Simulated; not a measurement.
# GeS (Pnma): a many-body input that goes wrong, and its mend

A first try at the G0W0 gap of GeS (Pnma), what the program said, and an input that works.

Program: an electronic-structure code. Level of theory: G0W0 on PBE, plane waves, PAW. Results are calculated unless marked as measured.

### 1. Set-up

The structure is orthorhombic, space group Pnma (No. 62). The conventional cell has a = 10.481 Å, b = 3.646 Å, c = 4.299 Å, α = 90.00°, β = 90.00°, γ = 90.00°. Nearest to Ge lie 3 S at 2.44 to 2.45 Å. Nearest to S lie 3 Ge at 2.44 to 2.45 Å. Farther neighbours and most contacts between anions are not listed.

The cell and positions come from the Crystallography Open Database and are kept as given unless a step says otherwise. The default PAW set here is soft_2. Its files were made with PBE.

### 2. First try

The input, input.yaml:

```yaml
crystal:
  lattice:
    - [10.481, 0.0, 0.0]
    - [0.0, 3.646, 0.0]
    - [0.0, 0.0, 4.299]
  atoms:
    - { symbol: Ge, position: [0.1221, 0.25, 0.1277] }
    - { symbol: Ge, position: [0.3779, 0.75, 0.6277] }
    - { symbol: Ge, position: [0.6221, 0.25, 0.3723] }
    - { symbol: Ge, position: [0.8779, 0.75, 0.8723] }
    - { symbol: S, position: [0.8495, 0.25, 0.5023] }
    - { symbol: S, position: [0.6505, 0.75, 0.0023] }
    - { symbol: S, position: [0.3495, 0.25, 0.9977] }
    - { symbol: S, position: [0.1505, 0.75, 0.4977] }
kpoints:
  mp_grid: { grid: [2, 4, 4] }
hamiltonian:
  xc: pbe
scf:
  occupations: { method: fixed }
gw:
  n_empty_bands: 173
  ecut_chi: 60
  qp_bands: [v2, c2]
  qp_kpoints: band_edges
  screening: { model: contour_deformation }
  static_remainder: true
```

Launch:

```
> dft run input.yaml --threads 2 --pin off --max-ram 92160MiB --backend cuda --events-out ev --progress --plain --runs-dir out --devices 1 --max-vram 13GiB  # rebuilt from the run's record
```

Numbers of over 12 decimals in the logs are rounded to 6 here.

The log of the run:

```text
Error: gw.static_remainder: true with hamiltonian.pseudopotentials.kind: paw|paw_fr|all_electron — the remainder's closure is formed of plane waves alone, without the terms of the atoms; leave out gw.static_remainder, or use kind: nc
```

Run time: 0.05 s. Hardware: 2 threads of AMD EPYC 7R13 (Zen 3), shared host; peak memory 0.042 GiB.

**Diagnosis.**

The program refused the input before any cycle.

The program's message: “Error: gw.static_remainder: true with hamiltonian.pseudopotentials.kind: paw|paw_fr|all_electron — the remainder's closure is formed of plane waves alone, without the terms of the atoms; leave out gw. …”

The fault: static remainder on PAW. The remainder's closure is built from plane waves alone and lacks the terms inside the atoms.

### 3. A better input

G0W0 replaces the xc potential by the self-energy, built once from these orbitals. Only a window of levels is corrected, while the sums run over the empty bands that the input names.

Edit input.yaml of step 2 so:

```diff
@@ -26,2 +26 @@
   screening: { model: contour_deformation }
-  static_remainder: true
```

The log of the run:

```text
GPUs: using 1 of 1 available (devices: 1).
[...]
device memory: the entry about to start is reckoned to put 1.7 GiB on a device that reports 66.1 GiB free (of which the cap on the GPU budget leaves the run 13.0 GiB)
GPU FFT provider: cuFFT
GPU libraries: cuBLAS 13.8.2, cuFFT 12.4.0, cuSOLVER 12.3.4
Crystal: 8 atoms, lattice volume = 164.281 Å³
Basis set: ecut = 420 eV, 3225 PW (Γ)
Bands: 48, of which v1, the nominal top of the filled ones, is band 40 counted from 1 (39 counted from 0)
Symmetry: 8 space group operations
[...]
k-points: 18 of 32
[...]
GPU buffer pool allocated for 54000 grid points (all kernels)
GPU transforms: local potential and band sums: pruned to the plane-wave sphere, on 72×25×30
[...]
SCF iter   1: F=—  HF=-20790.263277 eV  |F-HF|=—  |Δ(HF+E_count)|=         —  Δρ=1.66e-3  dr2=7.45e-3  ethr=1.77e-3  ⟨swp⟩=4.9  Hψ=2842  notcnv=0  defer=91
[...]
0    39      6.7253   -16.7438     2.0698   -14.5697  0.7429     6.6208     6.6210  root
     0    40      7.5660   -17.0006     1.5712   -15.4705  0.7529     7.6071     7.6071  root
     0    41      8.6927    -8.5104    -3.3292   -12.1730  0.7759     9.0276     9.0262  root
     0    42     10.1448    -7.7734    -3.8686   -11.9632  0.7675    10.4678    10.4660  root
     1    39      7.3105   -16.8323     1.5303   -15.3388  0.7529     7.3473     7.3473  root
     1    40      7.4823   -17.0280     1.4881   -15.5942  0.7537     7.5365     7.5366  root
     1    41      9.0925    -8.4534    -3.4890   -12.3172  0.7735     9.4693     9.4673  root
     1    42      9.4677    -9.1418    -3.6202   -13.1848  0.7743     9.8933     9.8906  root
[...]
15    39      6.0847   -15.8776     1.8071   -13.9329  0.7447     5.9467     5.9471  root
    15    40      6.0847   -15.8776     1.8071   -13.9329  0.7447     5.9467     5.9471  root
    15    41      9.4021    -9.1269    -3.5041   -13.0221  0.7708     9.7955     9.7932  root
    15    42      9.4021    -9.1269    -3.5041   -13.0221  0.7708     9.7955     9.7932  root
[key lines of the parts left out:]
SCF converged after 6 iterations
Free energy (F): -20790.260888 eV
Fermi energy:    7.566036 eV
```

Elapsed: 14 s, on 1 × NVIDIA H100 80GB HBM3 (shared by 6 runs) with 2 threads; peak memory 1.4 GiB; 21 s of CPU time.

In the SCF lines HF is the Harris–Foulkes energy and dr2 the Hartree energy of the density residual, in eV; the loop may stop once dr2 is under the threshold and the program's other checks hold. Hψ counts applications of the Hamiltonian.

Numbers from this step:

- bands summed: 213
- RPA ε∞ on this mesh (eigenvalues): 11.13, 11.68, 16.09
- plane waves in the screening matrix: 185
- q-points in the mesh: 32
- G0W0 gap on the mesh: 1.419 eV
- k of the valence top: 0, 0, 0
- k of the conduction bottom: 0, 0, 0
- starting gap on the mesh: 1.127 eV
- Z at the valence top: 0.7529
- Z at the conduction bottom: 0.7759
- least direct G0W0 gap on the computed points: 1.419 eV

The gap on the mesh goes from 1.13 eV to 1.42 eV, a correction of +0.29 eV. Between the two edge states, bare exchange in place of the xc potential would open the gap by 5.19 eV, and correlation takes back 4.90 eV.

### 4. What came out

```json
{"first try": "refused after 0.05 s", "better run": "G0W0 gap on the mesh 1.42 eV (2×4×4 mesh, 173 empty bands, screening to 60 eV)"}
```

**Reading.** The second run differs in: static remainder. Bands and cutoff are finite, so the gap is not at the basis limit. The miss can reach some tenths of an eV and take either sign; the mesh is an error of its own. The 2×4×4 mesh is coarse for this cell (its supercell is 15 Å along the shortest edge). The RPA ε∞ on it, from the PBE start, is 11.13, 11.68 and 16.09; such meshes misread the long-range screening, most where the gap is narrow. The many-body steps are scalar-relativistic: spin-orbit coupling is not in them.

[Paths, hosts, dates, memory and timing lines, banners, echoed tables and standing remarks are left out of the program output.]

[Logs are printed without paths, hosts, clocks, repeated set-up lines and the standing remarks that a program may print on its own settings, such as how far it seeks lower states.]

[Runs of the session that timed out or met a known fault of the program may be left out.]

[Cells called generated may have been cut or substituted from an entry of the Crystallography Open Database or the Materials Project.]

[Hosts, paths, dates, database ids (printed as entryN), source tags and the programs' standing remarks are cut or masked in the printed files.]
